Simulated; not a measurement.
# H_Al in AlH3 (R-3c), charge −1, part 2 of 2

Aim: the structure, spin and electronic states of H_Al in AlH3 (R-3c) with charge −1. The model is a cell of 64 host atoms with 1 Al taken out and 1 H put in.

Plane-wave PAW DFT, LDA; relaxation and single points of a defect supercell at fixed charge in a uniform background.

So far. Step 2 (Geometry, LDA): Among the atoms that came to bonding distance: H43–H58 0.81 Å (from 1.71); H23–H28 0.89 Å (from 2.41).

## 3. Single point

Level of this step: plane-wave PAW DFT, LDA; single point of a charged defect supercell on the structure relaxed with LDA.

Defect states can disperse in a cell of this size, so the energy is taken again at a 2×2×2 shifted mesh, on the relaxed structure. This run also reports how far each state near the gap is spread, and the spin density at the nuclei.

The sampling is now a 2×2×2 shifted mesh.

qm1_M1.point/input.yaml

```yaml
crystal:
  checkpoint: "../qm1_M1.relax_smeared.run"
  host: checkpoint
total_charge: -1
basis:
  ecutwfc: 420
  xc_grid: 2
hamiltonian:
  xc: lda
kpoints:
  mp_grid: { grid: [2, 2, 2], shift: [0.5, 0.5, 0.5] }
magnetization:
  spin_polarized: true
  initial_magnetization: 1
  spin_locking: { lock_magnetization: hard }
scf:
  occupations: { method: fermi_dirac, width: 0.01 }
  max_iter: 60
output:
  forces: true
  eigenvalues: true
  charged_corrections:
    epsilon: [5.15, 5.15, 5.35]
    static_epsilon: [11.67, 11.67, 14.54]
    defect_position: [0.5, 0.5, 0.5]
  eigenstates: { localisation: true }
  populations: true
  efg: {}
  band_densities: [{ bands: [v1, v1] }, { bands: [c1, c1] }]
  write_density: true
  write_potential: true
  volumetric_format: npy
  elf: true
checkpoint:
  write: "../qm1_M1.point.run"
  compress: false
  write_wavefunctions: false
  write_every: 100000
```

The run is started by

```
dft run input.yaml --threads 2 --pin off --max-ram 3768MiB --backend cpu --events-out ev --progress --plain --runs-dir out
```

Numbers of over 12 decimals in the logs are rounded to 6 here.

Log:

```text
[...]
crystal.checkpoint: the structure is that of <dir>, a `relax` run, at its step 20: its result, under lda at a charge of -1 e; 64 atoms read, 0 with a starting moment; no density is read with it (checkpoint.read); crystal.structure_sha256 for this input is
[...]
Crystal: 64 atoms, lattice volume = 497.759 Å³
Basis set: ecut = 420 eV, 9777 PW (Γ), exchange–correlation on 128×128×128 points (8 copies of the dense FFT grid, shifted against one another)
Bands: 112, of which v1, the nominal top of the filled ones, is band 48 counted from 1 (47 counted from 0)
Symmetry: 1 space group operations
[...]
k-points: 4 of 8 (time reversal used)
[...]
Starting moments: Σ|m| = 1 μB on 64 of 64 sites
[...]
SCF iter   1: F=—  HF=-8462.248353 eV  |F-HF|=—  |Δ(HF+E_count)|=         —  Δρ=4.20e-2 (↑4.08e-2 ↓4.20e-2)  dr2=2.60e1  dr2_m=4.49e-2  M=1.000 μB ∫|m|=1.001 μB  β_m=0.30  ethr=3.10e-3  ⟨swp⟩=5.8  Hψ=4077  notcnv=0  defer=328
[...]
SCF iter   8: F=-8452.670369 eV  HF=-8452.670369 eV  |F-HF|=9.09e-9  |Δ(HF+E_count)|=   6.97e-9  Δρ=6.24e-7 (↑6.24e-7 ↓6.15e-7)  dr2=1.57e-8  dr2_m=1.45e-10  M=1.000 μB ∫|m|=1.012 μB  ethr=1.05e-10  ⟨swp⟩=19.6  Hψ=8105  notcnv=0
SCF 1 converged in 8 iterations: F = -8452.670369 eV  dr2 = 1.57e-8
[...]
SCF converged after 8 iterations
Stability checked in part: among states of this total moment the steps that led to this state did not find it unstable. No probe was made; neither looks for a lower state of another moment (fixed_total_moment; see scf.lower_state_search)
Magnetization: 1.0000 μB (48.0000 up, 47.0000 down)
Absolute magnetization: 1.0156 μB (∫|ρ↑−ρ↓|, with the PAW one-centre terms)
[...]
Per-site moments (μB) at R_I (Å): [(0.00110554, 0.709278), (0.000338229, 0.705132), (0.000411108, 0.712705), [... 61 left out ...]
Free energy (F): -8452.670369 eV
[...]
Internal energy: -8452.670369 eV  (E = F + TS)
E sigma→0 (E₀):  -8452.670369 eV
Fermi energy:    3.834618 (↑ 4.077171, ↓ 2.999579) eV
[...]
--- Forces (eV/Å), atoms counted from 1 ---
  atom   1  Al     0.02263203     0.01593898    -0.06417865
  atom   2  Al     0.04076193    -0.00542387    -0.03050678
  [... 10 atoms left out ...]
  atom  13  H     -0.08643221     0.07050813     0.05495265
  [... 7 atoms left out ...]
  atom  21  H     -0.08227653     0.02970720     0.00957619
  [... 1 atom left out ...]
  atom  23  H      0.08293583     0.10669792    -0.05206222
  [... 4 atoms left out ...]
  atom  28  H      0.10621170     0.00125779     0.04379264
  [... 9 atoms left out ...]
  atom  38  H     -0.03614889    -0.08436067     0.13247933
  atom  39  H      0.04556765     0.08439381    -0.02621770
  [... 3 atoms left out ...]
  atom  43  H     -0.03904161    -0.04567103    -0.00695544
  [... 4 atoms left out ...]
  atom  48  H      0.08175188    -0.01331780    -0.05201484
  [... 7 atoms left out ...]
  atom  56  H      0.02394760    -0.06240473    -0.12935549
  [... 1 atom left out ...]
  atom  58  H     -0.08613797     0.01244229     0.07448295
  [... 6 atoms left out ...]
  max |Σ_I F_I| component: 2.41e-5 eV/Å
--- PAW observables at the nuclei: V_zz in 10²¹ V/m², potentials from the cell's mean, atoms counted from 1 ---
  [... 24 lines on atoms farther from the defect left out ...]
  atom  13  H  V_zz =    +0.951572   η = 0.0134   by run symmetry: allowed
            electrostatic potential = -39.532276 V   contact ρ = 2.765874 e/Å³   contact ρ_s (e/Å³): all electrons +0.001768, valence +0.001778
  [... 14 lines on atoms farther from the defect left out ...]
  atom  21  H  V_zz =    +1.142558   η = 0.2251   by run symmetry: allowed
[...]
atom  23  H  V_zz =    +1.635679   η = 0.0468   by run symmetry: allowed
[...]
atom  28  H  V_zz =    +1.479148   η = 0.0909   by run symmetry: allowed
[...]
atom  38  H  V_zz =    +0.919054   η = 0.0315   by run symmetry: allowed
[...]
atom  39  H  V_zz =    +1.108276   η = 0.2015   by run symmetry: allowed
[...]
atom  43  H  V_zz =    +2.264324   η = 0.1602   by run symmetry: allowed
[...]
atom  48  H  V_zz =    +1.072429   η = 0.2634   by run symmetry: allowed
[...]
atom  56  H  V_zz =    +0.952561   η = 0.0247   by run symmetry: allowed
[...]
atom  58  H  V_zz =    +2.102164   η = 0.1155   by run symmetry: allowed
[...]
F Makov-Payne    = n/a  (the rows are of the electrons' constant alone; dft place-levels tells what screens the charge)
[...]
--- Band table (eV; the first three rows and the last of 8) ---
[...]
[... further k-points left out ...]
--- Löwdin populations: 64 sites ---
  site symbol       q [e]    m [muB]
     0     Al      2.4049     0.0069
     1     Al      2.3981     0.0035
  [... 10 atoms left out ...]
    12      H      1.2279     0.0012
  [... 7 atoms left out ...]
    20      H      1.1760     0.0081
  [... 1 atom left out ...]
    22      H      1.0329     0.0865
  [... 4 atoms left out ...]
    27      H      0.9968     0.1253
  [... 9 atoms left out ...]
    37      H      1.2079     0.0050
    38      H      1.1941     0.0049
  [... 3 atoms left out ...]
    42      H      0.9535     0.0006
  [... 4 atoms left out ...]
    47      H      1.1899     0.0004
  [... 7 atoms left out ...]
    55      H      1.2221     0.0033
  [... 1 atom left out ...]
    57      H      0.8965     0.0008
  [... 6 atoms left out ...]
  spilling = 0.009405 (of n_electrons = 95.000000)
--- Band densities, each state counted as filled ---
  window                                       electrons  max residual (eV)  cut levels
  bands: [v1, v1]                    1.000000 + 1.000000             1.8e-4           0
  bands: [c1, c1]                    1.000000 + 1.000000             2.0e-4           0
```

It took 52 s on 2 threads of Arm Neoverse V2, shared host; peak memory 1.1 GiB; 1.7 min of CPU time.

Reading the cycles: dr2 is the Hartree energy of the density residual (eV), the measure of convergence; HF is the Harris–Foulkes estimate of the energy, which meets the free energy F at convergence.

Under LDA at a 2×2×2 shifted mesh the largest force component on this structure is 0.13 eV/Å, so it isn't at rest in these settings.

States next to the filling edge at the first k-point, on the run's own zero (eigenstates.tsv). The participation number counts the atoms that a state is spread over, of 64; bands count from 0.

```csv
spin,band,energy (eV),occupation,participation,largest share on,share
down,41,0.864,1.00,34.1,H27,0.06
down,42,0.918,1.00,29.1,H5,0.09
down,43,1.006,1.00,22.5,H52,0.07
down,44,1.255,1.00,18.1,H13,0.16
down,45,1.523,1.00,11.8,H56,0.21
down,46,1.756,1.00,10.1,H38,0.24
down,47,3.993,0.00,18.3,H28,0.14
down,48,4.545,0.00,45.9,Al2,0.06
down,49,4.876,0.00,55.5,Al41,0.03
down,50,5.056,0.00,56.3,Al1,0.04
down,51,5.153,0.00,58.8,Al50,0.03
up,42,0.896,1.00,28.6,H5,0.09
up,43,0.991,1.00,22.4,H52,0.07
up,44,1.226,1.00,18.3,H13,0.15
up,45,1.502,1.00,11.7,H56,0.21
up,46,1.733,1.00,10.3,H38,0.24
up,47,3.531,1.00,14.0,H28,0.17
up,48,4.478,0.00,45.6,Al2,0.06
up,49,4.811,0.00,54.9,Al41,0.04
up,50,5.018,0.00,57.1,Al1,0.03
up,51,5.114,0.00,58.4,Al26,0.03
up,52,5.740,0.00,57.2,Al41,0.03
```

Under LDA at the first k-point of a 2×2×2 shifted mesh, the highest filled state is spin up, spread over 14 of 64 atoms, and the lowest empty one, 0.46 eV above it, is spin down, spread over 18 of 64 atoms.

Löwdin populations of the atoms near the centre, and their excess over far atoms of the same element, which can also hold differences between inequivalent host sites (the log counts sites from 0):

```csv
atom,distance from the centre (Å),electrons,excess
H58,1.41,0.896,-0.299
H28,1.49,0.997,-0.199
H23,1.64,1.033,-0.162
H43,1.65,0.953,-0.242
H56,1.79,1.222,0.027
H13,1.80,1.228,0.033
H38,1.81,1.208,0.013
H21,2.93,1.176,-0.019
```

The atoms' spheres hold 0.24 of the 1 μB, none over 0.03 μB.

Isotropic hyperfine couplings from the contact spin densities (Fermi contact term with core polarisation, no dipolar part), the largest:

```csv
atom,isotope,distance from the centre (Å),contact spin density (e/Å³),A (MHz)
Al25,27Al,3.18,1.89,326.5
Al17,27Al,3.08,1.79,309.8
H28,1H,1.49,0.241,159.6
H23,1H,1.64,0.145,95.9
Al50,27Al,4.61,0.348,60.1
H22,1H,3.93,0.0689,45.7
H32,1H,3.84,0.0638,42.3
Al18,27Al,4.29,0.226,39.1
Al34,27Al,4.27,0.215,37.1
Al57,27Al,5.32,0.177,30.6
```

Spin density in the bc plane at fractional x = 0.500, through the centre, with atoms of H and Al within 0.45 Å of it.

Values in units of 1e-2 e/Å³, 13 rows by 16 columns, each cell a mean:
```
0.0 0.0 0.0 0.0 0.0 0.0 0.0 0.1 0.1 0.1 0.0 0.0 0.1 0.1 0.3 0.2
0.0 0.0 0.0 0.0 0.0 0.0 0.0 0.0 0.0 0.1 0.0 0.1 0.1 0.0 0.0 0.0
0.0 0.0 0.0 0.0 0.0 0.1 0.2 0.2 0.1 0.0 0.0 0.0 0.1 0.1 0.0 0.0
0.0 0.0 0.0 0.0 0.0 0.1 0.2 0.4 0.5 0.3 0.1 0.1 0.2 0.2 0.1 0.0
0.0 0.0 0.0 0.0 0.0 0.1 0.2 0.4 0.7 0.7 0.3 0.1 0.8 0.9 0.5 0.1
0.0 0.0 0.0 0.0 0.1 0.0 0.0 0.2 0.5 0.7 0.5 0.1 0.5 1.3 1.1 0.2
0.0 0.0 0.0 0.0 0.0 0.0 0.0 0.0 0.1 0.2 0.3 0.1 0.0 0.3 0.6 0.2
0.0 0.0 0.0 0.1 0.1 0.0 0.0 0.1 0.1 0.0 0.1 0.1 0.1 0.1 0.1 0.0
0.0 0.1 0.0 0.1 0.1 0.1 0.0 0.1 0.2 0.2 0.1 0.1 0.1 0.1 0.0 0.0
0.0 0.0 0.0 0.0 0.0 0.1 0.1 0.1 0.1 0.1 0.1 0.1 0.0 0.0 0.0 0.0
0.0 0.0 0.0 0.0 0.0 0.1 0.2 0.3 0.1 0.0 0.0 0.0 0.2 0.1 0.0 0.0
0.0 0.0 0.0 0.0 0.1 0.0 0.2 0.4 0.5 0.2 0.1 0.2 0.9 1.0 0.5 0.1
0.0 0.0 0.0 0.0 0.0 0.0 0.1 0.1 0.2 0.3 0.1 0.1 0.3 0.8 0.8 0.1
```
Columns run along b (9.2 Å), rows up along c (9.2 Å). Atoms in or near the plane, at fractional coordinates: H at (0.30, 0.12), H at (0.28, 0.63), H at (0.79, 0.14), H at (0.79, 0.62), Al at (0.00, 0.00), H at (0.21, 0.38), Al at (0.00, 0.50), H at (0.21, 0.88), Al at (0.50, 0.00), H at (0.71, 0.38), H at (0.71, 0.87).

Valence density in the bc plane at fractional x = 0.500, through the centre, with atoms of H and Al within 0.45 Å of it. It is the smooth field of the valence electrons, not physical close to the nuclei.

Ten even steps from '0' (0.03 e/Å³) to '9' (0.81 e/Å³), each cell a mean:
```
00233310011100023321000111
11136851001111124674100112
22124884100122112598310012
21111353100011111245410011
11100111100001110012210001
00000000000000000000000000
00001110000000000011000000
10001343100000000123211111
21001388310000000025742112
21100258520000000014874211
11110013310000000001354310
00221101110000000000122210
00234310000000001221101111
11246851000000000254200011
22125994100000000146410011
11112464100011000013321001
11100122100011000001110000
00000000000001000000000000
00000110000111000011100000
10000222111111100124321111
21000256421122100026952112
21100148742112110013774211
11110013543101110001244210
01221101222100021100012210
```
Columns run along b (9.2 Å), rows up along c (9.2 Å). Atoms in or near the plane, at fractional coordinates: H at (0.30, 0.12), H at (0.28, 0.63), H at (0.79, 0.14), H at (0.79, 0.62), Al at (0.00, 0.00), H at (0.21, 0.38), Al at (0.00, 0.50), H at (0.21, 0.88), Al at (0.50, 0.00), H at (0.71, 0.38), H at (0.71, 0.87).

Electrostatic potential energy in the bc plane at fractional x = 0.500, through the centre, with atoms of H and Al within 0.45 Å of it. With pseudopotentials it is smooth inside the atoms' cores, unlike the true potential.

Ten even steps from '0' (-15 eV) to '9' (8 eV), each cell a mean:
```
42047889986114304789998621
00035268998620003547899862
43356216899864225511799987
87778757899987767764789998
88889988999998888888889999
99999999999999999999999999
99999999999999999999999899
89999868999999999987888888
78999822799999999984267555
36899962589999999996135200
11589998899999999999765202
51268999999999999999987304
43047899999999999989998621
00035268999999999856999862
42246117999999999953799987
87677747899999999997899998
98888988899999999999999999
99999999999999999999999999
99999999988999999999999999
89999888887888999986788778
78999853675567899983056545
36899861352013689997345200
11689987651021168999875102
51268999873045126899987305
```
Columns run along b (9.2 Å; values clipped at the 3rd and 97th percentile), rows up along c (9.2 Å). Atoms in or near the plane, at fractional coordinates: H at (0.30, 0.12), H at (0.28, 0.63), H at (0.79, 0.14), H at (0.79, 0.62), Al at (0.00, 0.00), H at (0.21, 0.38), Al at (0.00, 0.50), H at (0.21, 0.88), Al at (0.50, 0.00), H at (0.71, 0.38), H at (0.71, 0.87).

From the caveats of place-levels on the LDA run of this state at a 2×2×2 shifted mesh, each cut to its opening words:

- charge −1 (1 μB): how wide its charge is, is not read beside other atoms or cores, and a band state would take no correction
- charge −1 (1 μB): a band-filling correction moves a carrier to the host's band edge, which changes its energy by -0.087 eV
- charge −1 (1 μB): the host's ions (past the first shell or, of a walk that freed a part, those that it held) aren't shown at rest: they stand up to 0.269 Å off their sites, 0.52 [...]
- charge −1 (1 μB): its sublattices stand up to 0.0303 Å off the host's, which by the two runs' forces adds about +0.02 eV to its energy against the host's, and moves the band [...]

## 4. What came out

| Quantity | Value |
| --- | --- |
| charge | −1 |
| total moment | 1.00 μB, locked in the input |
| energy gained in the first finished relaxation of this state as set up | 3.07 eV, from the randomly displaced start |
| largest displacement from the ideal sites | 1.41 Å |
| neighbours of H58 | H 0.81, H 1.75, Al 2.10, H 2.13, H 2.20, H 2.34, H 2.39 Å |
| move of H58 off its site | 1.41 Å |
| highest filled state at the first k-point | spin up, spread over 14 of 64 atoms |
| lowest empty state at the first k-point | 0.46 eV above it, spin down, spread over 18 of 64 atoms |

In words: At charge −1 the cell relaxes by 3.07 eV from its start (a figure that depends in part on that start) in its first finished relaxation; after the last one (LDA) atoms stand up to 1.41 Å from the ideal sites; at the first k-point the highest filled state is spread over 14 of 64 atoms and the lowest empty one lies 0.46 eV above it. place-levels (LDA) holds charge −1 at 1 μB, and puts (0/−1) at 3.27 eV (with band filling) (no change of the lowest state) and (−1/−2) at 1.89 eV (with band filling) (no change of the lowest state) above the valence top, with a gap of 2.28 eV. The energy fell by 3.074 eV from the randomly displaced start; against the sites as typed, H58 ends farthest off, by 1.41 Å, once the mean shift is taken out. H58 ends 1.41 Å from where it was put, so the defect's name tells the start alone. Under LDA at a 2×2×2 shifted mesh, the place-levels run that reads this state adds a band-filling term of -0.09 eV, which it does where it finds carriers beyond a band edge of the host. Under LDA the spin or a carrier reads as spread out; as far as it is, those hyperfine couplings shrink as the cell grows and aren't those of a centre alone. Fixed occupations did not converge here, and a width of 0.01 eV did. Limits: the images are only 8.6 Å apart; LDA makes the gap too small and tends to spread out bound carriers; force components of up to 0.13 eV/Å remain in a run at the final settings.

[Logs are printed without paths, hosts, clocks, repeated set-up lines and the standing remarks that a program may print on its own settings, such as how far it seeks lower states.]

[Hosts, paths, dates, database ids (printed as entryN), source tags and the programs' standing remarks are cut or masked in the printed files.]

[A defect's name tells the site on which it was built; relaxed atoms can leave that site.]

[For some hosts the program warned that the k-mesh of the response run may be too coarse for force constants and the static dielectric constant; such warnings are not shown here.]
